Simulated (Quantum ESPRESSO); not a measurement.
# Grüneisen parameters and expansion of KI (Fm-3m)

Aim: how the vibrations of KI shift with volume, and the expansion that follows.

Experimental results on record:
- volume expansion coefficient 113.7 1e-6/K near room temperature (given in “Descriptors for thermal expansion in solids”, 2017, arXiv:1701.03966)

Program: Quantum ESPRESSO 7.5. Level of theory: DFT LDA, scalar-relativistic, plane waves, GBRV ultrasoft pseudopotentials. Results are calculated unless marked as measured.

**1. The starting structure**

The structure is cubic, space group Fm-3m (No. 225). Conventional cell: a = 7.066 Å, b = 7.066 Å, c = 7.066 Å, α = 90.00°, β = 90.00°, γ = 90.00°. Nearest to K lie 6 I at 3.53 Å. Nearest to I lie 6 K at 3.53 Å. Farther neighbours and most contacts between anions are not listed.

**2. Probe on a coarse mesh**

Before spending time, one coarse run tells the gap and the pressure of the starting cell.

The input, probe.in:

```
&control
   calculation = 'scf'
   prefix = 'x'
   outdir = './tmp'
   pseudo_dir = './pseudo'
   tprnfor = .true.
   tstress = .true.
   verbosity = 'high'
/
&system
   ibrav = 0
   nat = 2
   ntyp = 2
   ecutwfc = 40.0
   ecutrho = 240.0
   occupations = 'smearing'
   smearing = 'gaussian'
   degauss = 0.01
/
&electrons
   conv_thr = 1.0d-07
   mixing_beta = 0.7
   electron_maxstep = 100
/
ATOMIC_SPECIES
 K      39.0983  K.upf
 I     126.9045  I.upf
CELL_PARAMETERS angstrom
     0.000000000    3.532775000    3.532775000
     3.532775000    0.000000000    3.532775000
     3.532775000    3.532775000    0.000000000
ATOMIC_POSITIONS crystal
 K      0.000000000   0.000000000   0.000000000
 I      0.500000000   0.500000000   0.500000000
K_POINTS automatic
 4 4 4 0 0 0
```

Started as:

```
OMP_NUM_THREADS=1 mpirun -n 8 pw.x -nk 8 -in probe.in > probe.out
```

Log:

```text
Program PWSCF v.7.5

     This program is part of the open-source Quantum ESPRESSO suite
     for quantum simulation of materials; please cite
         "P. Giannozzi et al., J. Phys.:Condens. Matter 21 395502 (2009);
         "P. Giannozzi et al., J. Phys.:Condens. Matter 29 465901 (2017);
         "P. Giannozzi et al., J. Chem. Phys. 152 154105 (2020);
     in publications or presentations arising from this work. More details at

     Message from routine setup:
     using ibrav=0 with symmetry is DISCOURAGED, use correct ibrav instead

     G-vector sticks info
     --------------------
     sticks:   dense  smooth     PW     G-vecs:    dense   smooth      PW
     Sum        1483     967    295                37461    20179    3215

     Using Slab Decomposition

     bravais-lattice index     =            0
     lattice parameter (alat)  =       9.4413  a.u.
     unit-cell volume          =     595.0789 (a.u.)^3
     number of atoms/cell      =            2
     number of atomic types    =            2
     number of electrons       =        16.00
     number of Kohn-Sham states=           12
     kinetic-energy cutoff     =      40.0000  Ry
     charge density cutoff     =     240.0000  Ry
     scf convergence threshold =      1.0E-07
     mixing beta               =       0.7000
     number of iterations used =            8  plain     mixing
     Exchange-correlation= SLA  PZ   NOGX NOGC
                           (   1   1   0   0   0   0   0)

     celldm(1)=   9.441258  celldm(2)=   0.000000  celldm(3)=   0.000000
     celldm(4)=   0.000000  celldm(5)=   0.000000  celldm(6)=   0.000000

     crystal axes: (cart. coord. in units of alat)
               a(1) = (   0.000000   0.707107   0.707107 )
               a(2) = (   0.707107   0.000000   0.707107 )
               a(3) = (   0.707107   0.707107   0.000000 )

     reciprocal axes: (cart. coord. in units 2 pi/alat)
               b(1) = ( -0.707107  0.707107  0.707107 )
               b(2) = (  0.707107 -0.707107  0.707107 )
               b(3) = (  0.707107  0.707107 -0.707107 )

     PseudoPot. # 1 for K  read from file:
     ./pseudo/K.upf
     Pseudo is Ultrasoft + core correction, Zval =  9.0
     Using radial grid of  841 points,  6 beta functions with:
                l(1) =   0
                l(2) =   0
                l(3) =   1
                l(4) =   1
                l(5) =   2
                l(6) =   2
     Q(r) pseudized with  6 coefficients,  rinner =    1.500   1.500   1.500
                                                       1.500   1.500

     PseudoPot. # 2 for I  read from file:
     ./pseudo/I.upf
     Pseudo is Ultrasoft + core correction, Zval =  7.0
     Using radial grid of  893 points,  6 beta functions with:
                l(1) =   0
                l(2) =   0
                l(3) =   1
                l(4) =   1
                l(5) =   2
                l(6) =   2
     Q(r) pseudized with  8 coefficients,  rinner =    1.500   1.500   1.500
                                                       1.500   1.500

     atomic species   valence    mass     pseudopotential
     K                 9.00    39.09830     K ( 1.00)
     I                 7.00   126.90450     I ( 1.00)

     48 Sym. Ops., with inversion, found

                                    s                        frac. trans.

      isym =  1     identity

 cryst.   s( 1) = (     1          0          0      )
                  (     0          1          0      )
                  (     0          0          1      )

 cart.    s( 1) = (  1.0000000 -0.0000000  0.0000000 )
                  ( -0.0000000  1.0000000  0.0000000 )
                  ( -0.0000000  0.0000000  1.0000000 )

      isym =  2     180 deg rotation - cart. axis [0,0,1]

 cryst.   s( 2) = (     0          1         -1      )
                  (     1          0         -1      )
                  (     0          0         -1      )

 cart.    s( 2) = ( -1.0000000  0.0000000  0.0000000 )
                  (  0.0000000 -1.0000000  0.0000000 )
                  (  0.0000000 -0.0000000  1.0000000 )

      isym =  3     180 deg rotation - cart. axis [0,1,0]

 cryst.   s( 3) = (     0         -1          1      )
                  (     0         -1          0      )
                  (     1         -1          0      )

 cart.    s( 3) = ( -1.0000000 -0.0000000 -0.0000000 )
                  (  0.0000000  1.0000000 -0.0000000 )
                  (  0.0000000  0.0000000 -1.0000000 )

      isym =  4     180 deg rotation - cart. axis [1,0,0]

 cryst.   s( 4) = (    -1          0          0      )
                  (    -1          0          1      )
                  (    -1          1          0      )

 cart.    s( 4) = (  1.0000000  0.0000000 -0.0000000 )
                  ( -0.0000000 -1.0000000 -0.0000000 )
                  ( -0.0000000 -0.0000000 -1.0000000 )

      isym =  5     180 deg rotation - cart. axis [1,1,0]

 cryst.   s( 5) = (    -1          0          1      )
[...]
cart.    s( 5) = ( -0.0000000  1.0000000 -0.0000000 )
[...]
isym =  6     180 deg rotation - cart. axis [1,-1,0]

 cryst.   s( 6) = (     0         -1          0      )
[...]
cart.    s( 6) = (  0.0000000 -1.0000000 -0.0000000 )
[...]
isym =  7      90 deg rotation - cart. axis [0,0,-1]

 cryst.   s( 7) = (     0          1          0      )
[...]
cart.    s( 7) = (  0.0000000  1.0000000  0.0000000 )
[...]
isym =  8      90 deg rotation - cart. axis [0,0,1]

 cryst.   s( 8) = (     1          0         -1      )
[...]
cart.    s( 8) = ( -0.0000000 -1.0000000  0.0000000 )
[...]
isym =  9     180 deg rotation - cart. axis [1,0,1]

 cryst.   s( 9) = (    -1          1          0      )
[...]
cart.    s( 9) = (  0.0000000  0.0000000  1.0000000 )
[...]
isym = 10     180 deg rotation - cart. axis [-1,0,1]

 cryst.   s(10) = (     0          0         -1      )
[...]
cart.    s(10) = ( -0.0000000  0.0000000 -1.0000000 )
[...]
isym = 11      90 deg rotation - cart. axis [0,1,0]

 cryst.   s(11) = (     0          0          1      )
[...]
cart.    s(11) = ( -0.0000000 -0.0000000  1.0000000 )
[...]
isym = 12      90 deg rotation - cart. axis [0,-1,0]

 cryst.   s(12) = (     1         -1          0      )
[...]
---- Real-time Memory Report at c_bands before calling an iterative solver
            78 MiB given to the printing process from OS
            48 MiB allocation reported by mallinfo(arena+hblkhd)
------------------
     ethr =  7.12E-08,  avg # of iterations =  4.9

     total energy              =    -121.87131799 Ry
     estimated scf accuracy    <       0.00000354 Ry

     iteration #  7     ecut=    40.00 Ry     beta= 0.70
     Davidson diagonalization with overlap

---- Real-time Memory Report at c_bands before calling an iterative solver
            78 MiB given to the printing process from OS
            48 MiB allocation reported by mallinfo(arena+hblkhd)
------------------
     ethr =  2.21E-08,  avg # of iterations =  2.5

     End of self-consistent calculation

          k = 0.0000 0.0000 0.0000 (  2637 PWs)   bands (ev):

   -27.1076 -10.7850 -10.7850 -10.7850  -9.5345   1.0823   1.0823   1.0823
     4.6833   7.3803   7.3803   8.1443

     occupation numbers
     1.0000   1.0000   1.0000   1.0000   1.0000   1.0000   1.0000   1.0000
     0.0000   0.0000   0.0000   0.0000

          k = 0.1768 0.1768-0.1768 (  2548 PWs)   bands (ev):

   -27.1065 -10.8779 -10.7851 -10.7851  -9.3763   0.2750   0.8973   0.8973
     5.8241   7.4232   7.9957   7.9958

     occupation numbers
     1.0000   1.0000   1.0000   1.0000   1.0000   1.0000   1.0000   1.0000
     0.0000   0.0000   0.0000   0.0000

          k =-0.3536-0.3536 0.3536 (  2512 PWs)   bands (ev):

   -27.1053 -10.9563 -10.7859 -10.7859  -9.2310  -0.3030   0.7303   0.7303
     6.3277   8.5291   9.0543   9.0543

     occupation numbers
     1.0000   1.0000   1.0000   1.0000   1.0000   1.0000   1.0000   1.0000
     0.0000   0.0000   0.0000   0.0000

          k = 0.3536 0.0000 0.0000 (  2557 PWs)   bands (ev):

   -27.1061 -10.8524 -10.7940 -10.7940  -9.3914   0.2545   0.8686   0.8686
     6.0579   6.3771   8.7743   8.7771

     occupation numbers
     1.0000   1.0000   1.0000   1.0000   1.0000   1.0000   1.0000   1.0000
     0.0000   0.0000   0.0000   0.0000

          k =-0.1768-0.5303 0.5303 (  2530 PWs)   bands (ev):

   -27.1050 -10.8889 -10.8043 -10.7949  -9.3078   0.0022   0.5153   0.7160
     6.5007   7.5221   8.1728   9.1869

     occupation numbers
     1.0000   1.0000   1.0000   1.0000   1.0000   1.0000   1.0000   1.0000
     0.0000   0.0000   0.0000   0.0000

          k = 0.0000-0.3536 0.3536 (  2548 PWs)   bands (ev):

   -27.1053 -10.9046 -10.8061 -10.7866  -9.2922   0.0022   0.5591   0.7410
     6.9540   7.3818   8.0744   8.6052

     occupation numbers
     1.0000   1.0000   1.0000   1.0000   1.0000   1.0000   1.0000   1.0000
     0.0000   0.0000   0.0000   0.0000

          k =-0.7071 0.0000 0.0000 (  2498 PWs)   bands (ev):

   -27.1046 -10.8327 -10.8029 -10.8029  -9.3913   0.0457   0.7030   0.7030
     5.7786   6.5590   9.0500   9.5757

     occupation numbers
     1.0000   1.0000   1.0000   1.0000   1.0000   1.0000   1.0000   1.0000
     0.0000   0.0000   0.0000   0.0000

          k =-0.7071 0.3536 0.0000 (  2520 PWs)   bands (ev):

   -27.1046 -10.8439 -10.8180 -10.8180  -9.3229   0.3241   0.3241   0.4526
     7.3210   7.3210   7.4707   8.9988

     occupation numbers
     1.0000   1.0000   1.0000   1.0000   1.0000   1.0000   1.0000   1.0000
     0.0000   0.0000   0.0000   0.0000

     the Fermi energy is     3.5480 ev

!    total energy              =    -121.87131884 Ry
     estimated scf accuracy    <       0.00000006 Ry
     smearing contrib. (-TS)   =      -0.00000000 Ry
     internal energy E=F+TS    =    -121.87131884 Ry

     The total energy is F=E-TS. E is the sum of the following terms:
     one-electron contribution =     -29.80354318 Ry
     hartree contribution      =      19.21259168 Ry
     xc contribution           =     -56.35669173 Ry
     ewald contribution        =     -54.92367561 Ry

     convergence has been achieved in   7 iterations

     Forces acting on atoms (cartesian axes, Ry/au):

     atom    1 type  1   force =     0.00000000    0.00000000    0.00000000
     atom    2 type  2   force =    -0.00000000    0.00000000   -0.00000000
     The non-local contrib.  to forces
     atom    1 type  1   force =     0.00000000    0.00000000   -0.00000000
     atom    2 type  2   force =     0.00000000    0.00000000   -0.00000000
     The ionic contribution  to forces
     atom    1 type  1   force =     0.00000000    0.00000000    0.00000000
     atom    2 type  2   force =     0.00000000   -0.00000000    0.00000000
     The local contribution  to forces
     atom    1 type  1   force =     0.00000000    0.00000000    0.00000000
     atom    2 type  2   force =    -0.00000000   -0.00000000   -0.00000000
     The core correction contribution to forces
     atom    1 type  1   force =     0.00000000    0.00000000   -0.00000000
     atom    2 type  2   force =    -0.00000000    0.00000000   -0.00000000
     The Hubbard contrib.    to forces
     atom    1 type  1   force =     0.00000000    0.00000000    0.00000000
     atom    2 type  2   force =     0.00000000    0.00000000    0.00000000
     The SCF correction term to forces
     atom    1 type  1   force =    -0.00000000    0.00000000    0.00000000
     atom    2 type  2   force =    -0.00000000    0.00000000    0.00000000

     Total force =     0.000000     Total SCF correction =     0.000000

     Computing stress (Cartesian axis) and pressure

          total   stress  (Ry/bohr**3)                   (kbar)     P=      -17.84
  -0.00012125   0.00000000   0.00000000          -17.84        0.00        0.00
   0.00000000  -0.00012125   0.00000000            0.00      -17.84        0.00
   0.00000000   0.00000000  -0.00012125            0.00        0.00      -17.84

     kinetic stress (kbar)   4072.45     -0.00      0.00
                               -0.00   4072.45      0.00
                                0.00      0.00   4072.45

     local   stress (kbar)  -3490.70     -0.00      0.00
                               -0.00  -3490.70     -0.00
                                0.00     -0.00  -3490.70

     nonloc. stress (kbar)   3691.26      0.00      0.00
                                0.00   3691.26      0.00
                               -0.00      0.00   3691.26

     hartree stress (kbar)   1583.13      0.00      0.00
                                0.00   1583.13      0.00
                                0.00      0.00   1583.13

     exc-cor stress (kbar)   9349.10      0.00      0.00
                                0.00   9349.10      0.00
                                0.00      0.00   9349.10

     corecor stress (kbar) -10697.32     -0.00      0.00
                               -0.00 -10697.32      0.00
                                0.00      0.00 -10697.32

     ewald   stress (kbar)  -4525.76      0.00     -0.00
                                0.00  -4525.76      0.00
                               -0.00      0.00  -4525.76

     hubbard stress (kbar)      0.00      0.00      0.00
                                0.00      0.00      0.00
                                0.00      0.00      0.00

     DFT-D   stress (kbar)      0.00      0.00      0.00
[...]
XDM     stress (kbar)      0.00      0.00      0.00
[...]
dft-nl  stress (kbar)      0.00      0.00      0.00
                                0.00      0.00      0.00
                                0.00      0.00      0.00

     TS-vdW  stress (kbar)      0.00      0.00      0.00
                                0.00      0.00      0.00
                                0.00      0.00      0.00

     MDB     stress (kbar)      0.00      0.00      0.00
                                0.00      0.00      0.00
                                0.00      0.00      0.00

     3D-RISM stress (kbar)      0.00      0.00      0.00
                                0.00      0.00      0.00
                                0.00      0.00      0.00

     Writing all to output data dir ./tmp/x.save/ :
     XML data file, charge density, pseudopotentials, collected wavefunctions

   JOB DONE.
```

Run time: 3.9 s. Hardware: 8 MPI ranks of Arm Neoverse N1, shared host.

A gap read on the k-mesh alone can miss the band edges.

This step gave:

| Property | Result |
| --- | --- |
| volume per atom | 44.09 Å³ |
| pressure | -1.784 GPa |
| gap on the k-mesh | 3.601 eV |

The start is under -1.8 GPa at this level and looks like an insulator or semiconductor on this mesh.

(Continued in part 2 of 8.)

[Logs are printed without paths, hosts, clocks, repeated set-up lines and the standing remarks that a program may print on its own settings, such as how far it seeks lower states.]

[Hosts, paths, dates, database ids (printed as entryN), source tags and the programs' standing remarks are cut or masked in the printed files.]

[A step with changed settings may run another functional than the one named; its input shows which.]

[Pressures of single members of a volume series are the stress at the run's cutoff; with an incomplete basis they can lie off −dE/dV of the same runs, and they are not shown converged.]
